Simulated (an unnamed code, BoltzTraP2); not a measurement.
# Band extrema and thermoelectric coefficients of ZnCdSe2

Wanted: the gap, valleys, effective masses and constant-relaxation-time transport of ZnCdSe2.

Calculated with the unnamed code; DFT PBEsol, scalar-relativistic, plane waves, PAW.

**1. Starting point**

Symmetry: R3m, No. 160, trigonal system. Conventional cell: a = 4.225 Å, b = 4.225 Å, c = 20.751 Å, α = 90.00°, β = 90.00°, γ = 120.00°. Nearest to Zn lie 4 Se at 2.47 to 2.55 Å. Nearest to Cd lie 4 Se at 2.64 to 2.69 Å. Nearest to Se lie 3 Zn at 2.55 Å and 1 Cd at 2.69 Å. Nearest to Se lie 1 Zn at 2.47 Å and 3 Cd at 2.64 Å. Farther neighbours and most contacts between anions are not listed.

**2. A first look on a coarse mesh**

A cheap first run: it tells metal from semiconductor and sets the mesh and the occupations of what follows.

The input, input.yaml:

```yaml
crystal:
  lattice:
    - [2.112477, 1.219639, 6.916836]
    - [-2.112477, 1.219639, 6.916836]
    - [0.0, -2.439278, 6.916836]
  atoms:
    - { symbol: Zn, position: [0.500196, 0.500196, 0.500196] }
    - { symbol: Cd, position: [0.999172, 0.999172, 0.999172] }
    - { symbol: Se, position: [0.869654, 0.869654, 0.869654] }
    - { symbol: Se, position: [0.380978, 0.380978, 0.380978] }
kpoints:
  mp_grid: { grid: [6, 6, 6] }
hamiltonian:
  xc: pbesol
scf:
  occupations: { method: gaussian, width: 0.1 }
output:
  forces: true
  stress: true
  eigenvalues: true
```

On the command line:

```sh
$ dft run input.yaml --threads 2 --pin off --max-ram 5120MiB --backend cpu --events-out ev --progress --plain --runs-dir out
```

Numbers of over 12 decimals in the logs are rounded to 6 here.

What it wrote:

```text
basis.fft_grid_basis auto: the FFT boxes are laid along the combinations [[1, 0, -1], [0, 1, -1], [0, 0, 1]] of the cell's own vectors, 4.225, 4.225 and 7.334 Å long. The dense box has 30×30×50 points. Along the cell's own vectors, as sized, it would have 50×50×50, 2.78 times as many. Of the 6 symmetry operations that the crystal satisfies within crystal.symmetry.tolerance (time reversal apart; of a slab, those that  [...]
Engine: dft, x86_64-unknown-linux-gnu
Pseudopotentials: kind: paw
Pseudopotential: Zn, paw, valence charge 12, recommended cutoff 420 eV (normal), Zn.paw
Pseudopotential: Cd, paw, valence charge 20, recommended cutoff 420 eV (normal), Cd.paw
Pseudopotential: Se, paw, valence charge 16, recommended cutoff 420 eV (normal), Se.paw
Functional definition: PBEsol
  exchange = pbesol_x
  correlation = pbesol_c
Crystal: 4 atoms, lattice volume = 106.926 Å³
Basis set: ecut = 420 eV, 2105 PW (Γ), FFT grids on a1−a3, a2−a3, a3, exchange–correlation on 60×60×100 points (8 copies of the dense FFT grid, shifted against one another)
Bands: 39, of which v1, the nominal top of the filled ones, is band 32 counted from 1 (31 counted from 0)
Symmetry: 6 space group operations
Space group: R3m (ITA 160), of the structure as read, at distance tolerance 4.7e-5 Å
k-points: 32 of 216 (time reversal used)
Non-local potential: Zn, projectors of the file, l = 0: 2, l = 1: 2, l = 2: 3, l = 3: 1
Non-local potential: Cd, projectors of the file, l = 0: 3, l = 1: 2, l = 2: 2, l = 3: 1
Non-local potential: Se, projectors of the file, l = 0: 2, l = 1: 2, l = 2: 3, l = 3: 1
PAW form: soft (Blöchl's): semilocal exchange-correlation on the pseudo side does not see the compensation charge
PAW frozen core: Zn, regenerated for the run's functional, and the local potential with it (the file was generated under x = pbe(κ = 0.804, μ = 0.219515), c = pbe(β = 0.066725))
PAW frozen core: Cd, regenerated for the run's functional, and the local potential with it (the file was generated under x = pbe(κ = 0.804, μ = 0.219515), c = pbe(β = 0.066725))
PAW frozen core: Se, regenerated for the run's functional, and the local potential with it (the file was generated under x = pbe(κ = 0.804, μ = 0.219515), c = pbe(β = 0.066725))
PAW one-centre angular grid: Zn, 590 points (default); XC on 64 Gauss nodes
PAW one-centre angular grid: Cd, 590 points (default); XC on 64 Gauss nodes
PAW one-centre angular grid: Se, 590 points (default); XC on 64 Gauss nodes
Initial density: superposition of atomic densities (neutral atoms: chi_scale 0, normalization atom), corrected by the library's trained network
Initial wavefunctions: pseudopotential atomic-orbital guess
Functional: x = pbesol(κ = 0.804, μ = 0.123457), c = pbesol(β = 0.046)
SCF iter   1: F=—  HF=-22315.703119 eV  |F-HF|=—  |Δ(HF+E_count)|=         —  Δρ=3.87e-3  dr2=1.94e-2  ethr=1.77e-3  ⟨swp⟩=6.2  Hψ=4613  notcnv=0  defer=2
preconditioner: auto → Resta (q_TF=auto, 2.505 Å⁻¹)  ε∞=4.6  [insulator: Δε(μ)=0.470 eV  Ē_g=11.289 eV  σ=0.100 eV  W_gap=1.00  n_scr=28 (ndim 8)  ℏωp=21.5 eV  f_vac=0.177  D(μ)=0.00/eV (n_scr^D=0)  ε∞_Penn≈4.6]
SCF iter   2: F=—  HF=-22315.698330 eV  |F-HF|=—  |Δ(HF+E_count)|=   4.79e-3  Δρ=1.49e-3  dr2=4.06e-3  ethr=3.02e-5  ⟨swp⟩=2.2  Hψ=2085  notcnv=0  defer=4
SCF iter   3: F=—  HF=-22315.697800 eV  |F-HF|=—  |Δ(HF+E_count)|=   5.30e-4  Δρ=8.45e-4  dr2=8.18e-4  ethr=6.35e-6  ⟨swp⟩=2.0  Hψ=1549  notcnv=0
automatic band count: iteration 3 solves 38 bands in place of 39: the levels show a gap, and the empty bands left out lie too high to hold charge; the band table lists the bands solved (type scf.n_extra_bands for more)
SCF iter   4: F=—  HF=-22315.697790 eV  |F-HF|=—  |Δ(HF+E_count)|=   9.21e-6  Δρ=3.87e-4  dr2=1.62e-4  ethr=1.28e-6  ⟨swp⟩=2.0  Hψ=1537  notcnv=0
SCF iter   5: F=—  HF=-22315.697854 eV  |F-HF|=—  |Δ(HF+E_count)|=   6.32e-5  Δρ=1.54e-4  dr2=3.76e-5  ethr=2.53e-7  ⟨swp⟩=2.0  Hψ=1561  notcnv=0
SCF iter   6: F=—  HF=-22315.697905 eV  |F-HF|=—  |Δ(HF+E_count)|=   5.18e-5  Δρ=4.25e-5  dr2=1.96e-6  ethr=5.87e-8  ⟨swp⟩=2.0  Hψ=1685  notcnv=0
SCF iter   7: F=—  HF=-22315.697909 eV  |F-HF|=—  |Δ(HF+E_count)|=   3.26e-6  Δρ=1.67e-5  dr2=2.83e-7  ethr=3.06e-9  ⟨swp⟩=2.0  Hψ=2178  notcnv=0
SCF iter   8: F=-22315.697909 eV  HF=-22315.697909 eV  |F-HF|=3.67e-8  |Δ(HF+E_count)|=   2.43e-7  Δρ=4.30e-6  dr2=1.91e-8  ethr=1.56e-10  ⟨swp⟩=6.9  Hψ=5369  notcnv=0
SCF 1 converged in 8 iterations: F = -22315.697909 eV  dr2 = 1.91e-8
  greatest PAW one-centre occupation: 1.000 electrons in one spin orbital (limit 2), on the Cd atom at site 1 (counted from 0), in its partial waves of l = 0
SCF converged after 8 iterations
Free energy (F): -22315.697909 eV
Harris-Foulkes:  -22315.697909 eV  (|F-HF|=3.67e-8)
Internal energy: -22315.697908 eV  (E = F + TS)
E sigma→0 (E₀):  -22315.697908 eV
Entropy (-TS):   -0.000001 eV (-0.000 meV/atom)
Fermi energy:    6.675136 eV
--- Per-component energies (eV) ---
  E_band       = -1316.131902
  E_kinetic    = 871.042289
  E_local      = -11007.522905  (includes V_loc(G=0)·N_el)
  E_nonlocal   = -532.232174
  E_hartree    = 5161.355832
  E_xc         = -515.819502
  E_vxc        = -467.162289  (∫ρ·V_xc dr)
  E_paw        = -9542.101623  (= ΣΔE_a)
  E_vpaw       = -502.969443  (= ΣTr[D̂ρ^β])
  E_aug_tail   = -0.001536  (compensation charges beyond the density's cutoff)
  E_ewald      = -6753.574504
  E_core_change = 3.156215  (= ΣΔE_core)
  E_smearing   = -0.000001  (= −TS)
  E_closure    = 0.000000  (closes the sum)
  Σ components = -22315.697909   (vs F -22315.697909, Δ=0.00e0)
--- Forces (eV/Å), atoms counted from 1 ---
  atom   1  Zn    -0.00000000     0.00000000     0.00004625
  atom   2  Cd    -0.00000000     0.00000000    -0.04799305
  atom   3  Se     0.00000000    -0.00000000     0.05595086
  atom   4  Se     0.00000000    -0.00000000    -0.00800422
  max |Σ_I F_I| component: 1.56e-7 eV/Å
--- Stress (GPa, compression-positive) ---
       -3.013078      -0.000000       0.000000
       -0.000000      -3.013078      -0.000000
        0.000000      -0.000000      -2.987922
  P = ⅓ Tr σ = -3.0047 GPa (-30.047 kbar)
--- Band table (eV; the first three rows and the last of 32) ---
  k-point 0: bands = [... 28 lower, 5.5486, 6.2893, 6.4131, 6.4131, 6.9230, 8.6995, 12.0748, 12.0748, ... 2 higher]
  k-point 1: bands = [... 28 lower, 4.9274, 5.3317, 6.0648, 6.0853, 8.3989, 9.6760, 11.5228, 12.0605, ... 2 higher]
  k-point 2: bands = [... 28 lower, 3.7201, 4.9640, 5.2793, 5.5103, 9.5113, 10.1591, 11.1473, 12.1356, ... 2 higher]
  k-point 31: bands = [... 28 lower, 5.7397, 5.7397, 6.1587, 6.1587, 8.3041, 8.9985, 11.6367, 12.3813, ... 2 higher]
```

Elapsed: 5.2 s, on 2 threads of Intel Xeon Platinum 8259CL at 2.50GHz (Skylake/Cascade Lake), shared host; peak memory 0.48 GiB.

In the SCF lines HF is the Harris–Foulkes energy and dr2 the Hartree energy of the density residual, in eV; the loop may stop once dr2 is under the threshold and the program's other checks hold. Hψ counts applications of the Hamiltonian.

This step gave:

| Property | Result |
| --- | --- |
| free energy | -22315.6979 eV |
| pressure | -3.005 GPa |
| energy per atom | -5578.9245 eV |
| volume per atom | 26.73 Å³ |
| VBM k | 0, 0, 0 |
| CBM k | 0, 0, 0 |
| gap on the ground-state mesh | 0.5099 eV |
| direct gap on the ground-state mesh | 0.5099 eV |

Force by atom:

```csv
atom,x (eV/Å),y (eV/Å),z (eV/Å),size
Zn1,0.0000,0.0000,0.0000,0.0000
Cd2,0.0000,0.0000,-0.0480,0.0480
Se3,0.0000,0.0000,0.0560,0.0560
Se4,0.0000,0.0000,-0.0080,0.0080
```

The cell starts stretched (-3.0 GPa), and the mesh shows a gap of 0.51 eV.

[end of part 1 of 4]

[Launcher and loader lines and one remark on files are left out of these logs.]

[Logs are printed without paths, hosts, clocks, repeated set-up lines and the standing remarks that a program may print on its own settings, such as how far it seeks lower states.]

[Hosts, paths, dates, database ids (printed as entryN), source tags and the programs' standing remarks are cut or masked in the printed files.]
